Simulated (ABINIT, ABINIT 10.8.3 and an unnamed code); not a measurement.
**SiC (P6_3mc): one GW calculation in two programs**

Wanted: a cross-check of GW on SiC (P6_3mc) between programs and kinds of potentials.

Method: PBE and many-body steps on it, plane waves, in ABINIT 10.8.3 and the unnamed code.

## (1) The structure

It takes space group P6_3mc (No. 186, hexagonal). The conventional cell has a = 3.077 Å, b = 3.077 Å, c = 15.098 Å, α = 90.00°, β = 90.00°, γ = 120.00°. Si has 4 C at 1.88 to 1.89 Å nearest. Nearest to Si lie 4 C at 1.88 to 1.89 Å. Nearest to Si lie 4 C at 1.89 Å. Nearest to C lie 4 Si at 1.88 to 1.89 Å. Nearest to C lie 4 Si at 1.89 Å. Farther neighbours are not listed.

The cell and positions are those that the Materials Project relaxed with its own functionals (PBE, PBE+U or r2SCAN), kept fixed.

## (2) Empty states on the mesh, 6×6×1 mesh, 898 bands

This step: ABINIT 10.8.3; DFT, PBE, plane waves, norm-conserving pseudopotentials.

The sums over transitions need many empty states on a uniform mesh; this step solves for them.

The input, run.abi:

```
acell 3*1.0 Angstrom
rprim 
  3.076621010229 -0.000000000007 0.000000000000
  -1.538310505109 2.664431952678 0.000000000000
  0.000000000000 0.000000000000 15.098084320000
ntypat 2
znucl 14 6
natom 12
typat 1 1 1 1 1 1 2 2 2 2 2 2
xred 
  0.333333333333 0.666666666667 0.832986150000
  0.666666666667 0.333333333333 0.332986150000
  0.666666666667 0.333333333333 0.666500600000
  0.333333333333 0.666666666667 0.166500600000
  0.000000000000 0.000000000000 0.499729420000
  0.000000000000 0.000000000000 0.999729420000
  0.000000000000 0.000000000000 0.874366410000
  0.000000000000 0.000000000000 0.374366410000
  0.333333333333 0.666666666667 0.707996780000
  0.666666666667 0.333333333333 0.207996780000
  0.666666666667 0.333333333333 0.541521640000
  0.333333333333 0.666666666667 0.041521640000
pp_dirpath "pseudos"
pseudos "Si.upf, C.upf"
ecut 37
ngkpt 6 6 1
nshiftk 1
shiftk 0 0 0
kptopt 1
chksymbreak 0
iscf -2
irdden 1
istwfk *1
nband 898
nbdbuf 80
tolwfr 1e-09
nstep 60
prtvol 0
indata_prefix "in"
outdata_prefix "out"
tmpdata_prefix "tmp"
```

On the command line:

```bash
> OMP_NUM_THREADS=1 mpirun -n 16 abinit run.abi > log
```

Numbers of over 12 decimals in the logs are rounded to 6 here.

Log:

```text
.Version 10.8.3 of ABINIT. v10.8.2 released Aug 2026.

 Symmetries : space group P6_3 m c (#186); Bravais hP (primitive hexag.)
[... echo of the input left out ...]
== DATASET  1 ==================================================================
-   mpi_nproc: 16, omp_nthreads: 1 (-1 if OMP is not activated)
-    --> not optimal distribution: autoparal keyword recommended in input file <--

--- !DatasetInfo
iteration_state: {dtset: 1, }
dimensions: {natom: 12, nkpt: 7, mband: 898, nsppol: 1, nspinor: 1, nspden: 1, mpw: 9054, }
cutoff_energies: {ecut:  37.0, pawecutdg:  -1.0, }
[...]
7.32284    7.32296    7.34936    7.35951    7.36509    7.36592    7.38991    7.39335
   7.40015    7.40174    7.40942    7.41539    7.43007    7.43567    7.43975    7.44490
   7.44878    7.45791
 prteigrs : prtvol=0 or 1, do not print more k-points.

== END DATASET(S) ==============================================================
================================================================================

 -outvars: echo values of variables after computation  --------
            nband         898
             nkpt           7
          spgroup         186
 [... the other variables as echoed above ...]

 Calculation completed.
```

Wall time 21 min (16 MPI ranks of AMD EPYC 7R43, shared host); peak memory 2.5 GiB.

Numbers from this step:

| Property | Result |
| --- | --- |
| gap | 2.027 eV |
| k of the valence top | 0, 0, 0 |
| k of the conduction bottom | 0.5, 0, 0 |
| least direct gap | 3.130 eV |
| k points computed | 7 |
| lowest point of the top converged band, above the valence top | 181.4774 eV |

On this mesh the gap is 2.027 eV.

The density comes from a self-consistent run that is not shown.

## (3) Screening, 6×6×1 mesh, 348 bands, screening to 176.9 eV

The RPA dielectric matrix is built and inverted for each q.

This step: RPA screening on PBE, plane waves, norm-conserving pseudopotentials.

Changes to run.abi since step 2:

```diff
@@ -30,10 +30,11 @@
 chksymbreak 0
-iscf -2
-irdden 1
 istwfk *1
-nband 898
-nbdbuf 80
-tolwfr 1e-09
-nstep 60
-prtvol 0
+occopt 1
+irdwfk 1
+optdriver 3
+nband 348
+ecuteps 6.5
+inclvkb 2
+awtr 1
+symchi 1
 indata_prefix "in"
```

Log:

```text
.Version 10.8.3 of ABINIT. v10.8.2 released Aug 2026.

 Symmetries : space group P6_3 m c (#186); Bravais hP (primitive hexag.)
[... echo of the input left out ...]
== DATASET  1 ==================================================================
-   mpi_nproc: 16, omp_nthreads: 1 (-1 if OMP is not activated)

--- !DatasetInfo
iteration_state: {dtset: 1, }
dimensions: {natom: 12, nkpt: 7, mband: 348, nsppol: 1, nspinor: 1, nspden: 1, mpw: 9054, }
cutoff_energies: {ecut:  37.0, pawecutdg:  -1.0, }
electrons: {nelect:   4.80000000E+01, charge:   0.00000000E+00, occopt:   1.00000000E+00, tsmear:   1.00000000E-02, }

 SCREENING: Calculation of the susceptibility and dielectric matrices

 Based on a program developped by R.W. Godby, V. Olevano, G. Onida, and L. Reining.
 Incorporated in ABINIT by V. Olevano, G.-M. Rignanese, and M. Torrent.
.Using double precision arithmetic ; gwpc =  8

[... cell and pseudopotentials left out ...]
--------------------------------------------------------------------------------

 ==== K-mesh for the wavefunctions ====
 Number of points in the irreducible wedge :     7
[... list of points left out ...]
 Together with 12 symmetry operations and time-reversal symmetry
 yields    36 points in the full Brillouin Zone.

 ==== Q-mesh for the screening function ====
 Number of points in the irreducible wedge :     7
[... list of points left out ...]
 Together with 12 symmetry operations and time-reversal symmetry
 yields    36 points in the full Brillouin Zone.

 setmesh: FFT mesh size selected  =    20x   20x  120
          total number of points  =        48000

 vcoul_init : cutoff-mode = AUXILIARY_FUNCTION
 q-points for optical limit:   1
     1)      0.000010    0.000020    0.000030

- screening: taking advantage of time-reversal symmetry
- Maximum band index for partially occupied states nbvw = 24
- Remaining bands to be divided among processors   nbcw = 324
- Number of bands treated by each node ~20

 Number of electrons calculated from density =   48.0000; Expected =   48.0000
 average of density, n =  0.057470
 r_s =    1.6075
 omega_plasma =   23.1248 [eV]

 calculating chi0 at frequencies [eV] :
  1    0.000000E+00    0.000000E+00
  2    0.000000E+00    2.312478E+01

--------------------------------------------------------------------------------
  q-point number  1        q = ( 0.000000, 0.000000, 0.000000) [r.l.u.]
--------------------------------------------------------------------------------
[... chi0 elements left out ...]
 For q-point:  0.000010 0.000020 0.000030
  dielectric constant =   6.9587
  dielectric constant without local fields =   7.6139

  Average fulfillment of the sum rule on Im[epsilon] for q-point    1 :     91.26  [%]
[... wings left out ...]
  q-point number  2        q = ( 0.166667, 0.000000, 0.000000) [r.l.u.]
--------------------------------------------------------------------------------
[... chi0 elements left out ...]
  Average fulfillment of the sum rule on Im[epsilon] for q-point    2 :     91.36  [%]

 [... 5 further q-points ...]
```

Wall time 2 min (16 MPI ranks); peak memory 7.5 GiB.

Numbers from this step:

* ε∞ with local fields, on this mesh, along the program's q direction: 6.959
* the same without local fields: 7.614
* plasma frequency: 23.12 eV
* plane waves in the screening matrix: 675

Local fields lower ε∞ by 9 %. On a Γ-centred mesh this coarse the value itself is usually too large, while a short band sum pulls it down.

## (4) ABINIT, norm-conserving, Godby-Needs plasmon pole

The self-energy is evaluated for the states that the input lists, and the levels follow from it, in one-shot runs by the linearised quasiparticle equation.

This step: G0W0 on PBE, plane waves, norm-conserving pseudopotentials.

Changes to run.abi since step 3:

```diff
@@ -33,8 +33,17 @@
 irdwfk 1
-optdriver 3
+optdriver 4
 nband 348
+gwcalctyp 0
+ecutsigx 37
+symsigma 1
+nkptgw 2
+kptgw 
+  0.0000000000 0.0000000000 0.0000000000
+  0.5000000000 0.0000000000 0.0000000000
+bdgw 
+  23 26
+  23 26
 ecuteps 6.5
-inclvkb 2
-awtr 1
-symchi 1
+irdscr 1
+ppmodel 1
 indata_prefix "in"
```

Log:

```text
.Version 10.8.3 of ABINIT. v10.8.2 released Aug 2026.

 Symmetries : space group P6_3 m c (#186); Bravais hP (primitive hexag.)
[... echo of the input left out ...]
== DATASET  1 ==================================================================
-   mpi_nproc: 16, omp_nthreads: 1 (-1 if OMP is not activated)

--- !DatasetInfo
iteration_state: {dtset: 1, }
dimensions: {natom: 12, nkpt: 7, mband: 348, nsppol: 1, nspinor: 1, nspden: 1, mpw: 9054, }
cutoff_energies: {ecut:  37.0, pawecutdg:  -1.0, }
electrons: {nelect:   4.80000000E+01, charge:   0.00000000E+00, occopt:   1.00000000E+00, tsmear:   1.00000000E-02, }

 SIGMA: Calculation of the GW corrections

 Based on a program developped by R.W. Godby, V. Olevano, G. Onida, and L. Reining.
 Incorporated in ABINIT by V. Olevano, G.-M. Rignanese, and M. Torrent.
.Using double precision arithmetic ; gwpc =  8

[... cell and pseudopotentials left out ...]
--------------------------------------------------------------------------------

 ==== K-mesh for the wavefunctions ====
 Number of points in the irreducible wedge :     7
[... list of points left out ...]
 Together with 12 symmetry operations and time-reversal symmetry
 yields    36 points in the full Brillouin Zone.

 ==== Q-mesh for screening function ====
 Number of points in the irreducible wedge :     7
[... list of points left out ...]
 Together with 12 symmetry operations and time-reversal symmetry
 yields    36 points in the full Brillouin Zone.

 vcoul_init : cutoff-mode = AUXILIARY_FUNCTION
 q-points for optical limit:   1
     1)      0.000010    0.000020    0.000030
 setmesh: FFT mesh size selected  =    27x   27x  160
          total number of points  =       116640

 Number of electrons calculated from density =   48.0000; Expected =   48.0000
 average of density, n =  0.057470
 r_s =    1.6075
 omega_plasma =   23.1248 [eV]

 === KS Band Gaps ===
  >>>> For spin  1
   Minimum direct gap =   3.1302 [eV], located at k-point      :   0.5000  0.0000  0.0000
   Fundamental gap    =   2.0267 [eV], Top of valence bands at :   0.0000  0.0000  0.0000
                                       Bottom of conduction at :   0.5000  0.0000  0.0000
 SIGMA fundamental parameters:
 PLASMON POLE MODEL  1
 number of plane-waves for SigmaX                 8941
 number of plane-waves for SigmaC and W            675
 number of plane-waves for wavefunctions          8941
 number of bands                                   348
 number of independent spin polarizations            1
 number of spinorial components                      1
 number of k-points in IBZ                           7
 number of q-points in IBZ                           7
 number of symmetry operations                      12
 number of k-points in BZ                           36
 number of q-points in BZ                           36
 number of frequencies for dSigma/dE                 9
 frequency step for dSigma/dE [eV]                0.25
 number of omega for Sigma on real axis              0
 max omega for Sigma on real axis  [eV]           0.00
 zcut for avoiding poles [eV]                     0.10

 EPSILON^-1 parameters (SCR file):
 dimension of the eps^-1 matrix on file            675
 dimension of the eps^-1 matrix used               675
 number of plane-waves for wavefunctions          8941
 number of bands                                   348
 number of q-points in IBZ                           7
 number of frequencies                               2
 number of real frequencies                          1
 number of imag frequencies                          1

 matrix elements of self-energy operator (all in [eV])

 Perturbative Calculation

--- !SelfEnergy_ee
iteration_state: {dtset: 1, }
kpoint     : [   0.000,    0.000,    0.000, ]
spin       : 1
KS_gap     :    5.203
QP_gap     :    6.066
Delta_QP_KS:    0.864
data: !SigmaeeData |
     Band     E0 <VxcDFT>   SigX SigC(E0)      Z dSigC/dE  Sig(E)    E-E0       E
       23   6.915 -14.969 -17.624   2.118   0.793  -0.261 -15.395  -0.426   6.489
       24   6.915 -14.969 -17.624   2.118   0.793  -0.261 -15.395  -0.426   6.489
       25  12.118 -12.157  -6.935  -4.680   0.806  -0.241 -11.720   0.438  12.555
       26  12.288 -12.102  -6.844  -4.723   0.805  -0.242 -11.671   0.431  12.719

--- !SelfEnergy_ee
iteration_state: {dtset: 1, }
kpoint     : [   0.500,    0.000,    0.000, ]
spin       : 1
KS_gap     :    3.130
QP_gap     :    3.960
Delta_QP_KS:    0.830
data: !SigmaeeData |
     Band     E0 <VxcDFT>   SigX SigC(E0)      Z dSigC/dE  Sig(E)    E-E0       E
       23   5.248 -13.924 -17.012   2.318   0.791  -0.264 -14.533  -0.609   4.640
       24   5.811 -14.516 -17.634   2.396   0.790  -0.266 -15.087  -0.571   5.241
       25   8.942 -10.944  -6.767  -3.860   0.817  -0.224 -10.685   0.259   9.201
       26   9.134 -10.790  -6.503  -3.970   0.818  -0.222 -10.530   0.260   9.394

== END DATASET(S) ==============================================================
================================================================================

 -outvars: echo values of variables after computation  --------
           etotal      0.0000000000E+00
            nband         348
             nkpt           7
          spgroup         186
 [... the other variables as echoed above ...]

 Calculation completed.
```

It took 42 s on 16 MPI ranks; peak memory 7.1 GiB.

Numbers from this step:

- G0W0 gap on the points computed: 2.712 eV
- starting gap on the mesh: 2.027 eV
- k of the valence top: 0, 0, 0
- k of the conduction bottom: 0.5, 0, 0
- Z at the valence top: 0.793
- Z at the conduction bottom: 0.817
- least direct G0W0 gap on the computed points: 3.960 eV

The gap on the mesh goes from 2.03 eV to 2.71 eV, a correction of +0.69 eV.

## (5) Screening, 6×6×1 mesh, 348 bands, screening to 176.9 eV

This step: RPA screening on PBE, plane waves, norm-conserving pseudopotentials.

Changes to run.abi since step 4:

```diff
@@ -33,17 +33,14 @@
 irdwfk 1
-optdriver 4
+optdriver 3
 nband 348
-gwcalctyp 0
-ecutsigx 37
-symsigma 1
-nkptgw 2
-kptgw 
-  0.0000000000 0.0000000000 0.0000000000
-  0.5000000000 0.0000000000 0.0000000000
-bdgw 
-  23 26
-  23 26
 ecuteps 6.5
-irdscr 1
-ppmodel 1
+inclvkb 2
+awtr 1
+symchi 1
+gwcalctyp 2
+nfreqre 16
+freqremax 40 eV
+nfreqim 8
+spmeth 1
+nomegasf 120
 indata_prefix "in"
```

Log:

```text
.Version 10.8.3 of ABINIT. v10.8.2 released Aug 2026.

 Symmetries : space group P6_3 m c (#186); Bravais hP (primitive hexag.)
[... echo of the input left out ...]
== DATASET  1 ==================================================================
-   mpi_nproc: 16, omp_nthreads: 1 (-1 if OMP is not activated)

--- !DatasetInfo
iteration_state: {dtset: 1, }
dimensions: {natom: 12, nkpt: 7, mband: 348, nsppol: 1, nspinor: 1, nspden: 1, mpw: 9054, }
cutoff_energies: {ecut:  37.0, pawecutdg:  -1.0, }
electrons: {nelect:   4.80000000E+01, charge:   0.00000000E+00, occopt:   1.00000000E+00, tsmear:   1.00000000E-02, }

 SCREENING: Calculation of the susceptibility and dielectric matrices

 Based on a program developped by R.W. Godby, V. Olevano, G. Onida, and L. Reining.
 Incorporated in ABINIT by V. Olevano, G.-M. Rignanese, and M. Torrent.
.Using double precision arithmetic ; gwpc =  8

[... cell and pseudopotentials left out ...]
--------------------------------------------------------------------------------

 ==== K-mesh for the wavefunctions ====
 Number of points in the irreducible wedge :     7
[... list of points left out ...]
 Together with 12 symmetry operations and time-reversal symmetry
 yields    36 points in the full Brillouin Zone.

 ==== Q-mesh for the screening function ====
 Number of points in the irreducible wedge :     7
[... list of points left out ...]
 Together with 12 symmetry operations and time-reversal symmetry
 yields    36 points in the full Brillouin Zone.

 setmesh: FFT mesh size selected  =    20x   20x  120
          total number of points  =        48000

 vcoul_init : cutoff-mode = AUXILIARY_FUNCTION
 q-points for optical limit:   1
     1)      0.000010    0.000020    0.000030

- screening: taking advantage of time-reversal symmetry
- Maximum band index for partially occupied states nbvw = 24
- Remaining bands to be divided among processors   nbcw = 324
- Number of bands treated by each node ~20

 Number of electrons calculated from density =   48.0000; Expected =   48.0000
 average of density, n =  0.057470
 r_s =    1.6075
 omega_plasma =   23.1248 [eV]

 calculating chi0 at frequencies [eV] :
  1    0.000000E+00    0.000000E+00
  2    2.666667E+00    0.000000E+00
  3    5.333333E+00    0.000000E+00
[...]
23    0.000000E+00    5.889480E+01
 24    0.000000E+00    8.292452E+01

--------------------------------------------------------------------------------
  q-point number  1        q = ( 0.000000, 0.000000, 0.000000) [r.l.u.]
--------------------------------------------------------------------------------
[... chi0 elements left out ...]
  [... further frequencies ...]

 No. of calculated frequencies >  15, stop printing
 For q-point:  0.000010 0.000020 0.000030
  dielectric constant =   6.9934
  dielectric constant without local fields =   7.6539

  Average fulfillment of the sum rule on Im[epsilon] for q-point    1 :     91.26  [%]
[... wings left out ...]
  q-point number  2        q = ( 0.166667, 0.000000, 0.000000) [r.l.u.]
--------------------------------------------------------------------------------
[... chi0 elements left out ...]
  [... further frequencies ...]

 No. of calculated frequencies >  15, stop printing
  Average fulfillment of the sum rule on Im[epsilon] for q-point    2 :     91.36  [%]

 [... 5 further q-points ...]
```

The job ended after 8.8 min (16 MPI ranks; peak memory 12 GiB; 2.3 h of CPU time).

Numbers from this step:

```yaml
eps_infinity_with_local_fields_on_this_mesh_along_the_program_s_q_direction: 6.993
the_same_without_local_fields: 7.654
plasma_frequency: 23.12 eV
plane_waves_in_the_screening_matrix: 675
```

(Part 1 of 3 ends here.)

[Paths, hosts, dates, memory and timing lines, banners, echoed tables and standing remarks are left out of the program output.]

[Logs are printed without paths, hosts, clocks, repeated set-up lines and the standing remarks that a program may print on its own settings, such as how far it seeks lower states.]

[Runs of the session that timed out or met a known fault of the program may be left out.]

[Hosts, paths, dates, database ids (printed as entryN), source tags and the programs' standing remarks are cut or masked in the printed files.]

[G0W0 gaps are taken among the corrected bands and points alone; a level outside them can change the order at an edge.]

[Where the unnamed code stands beside ABINIT at settings called matched, ABINIT's density can come from a denser mesh and the files from another edition; pairs whose starting gaps differed by over 0.03 eV were left out, so agreement reads better than it is.]
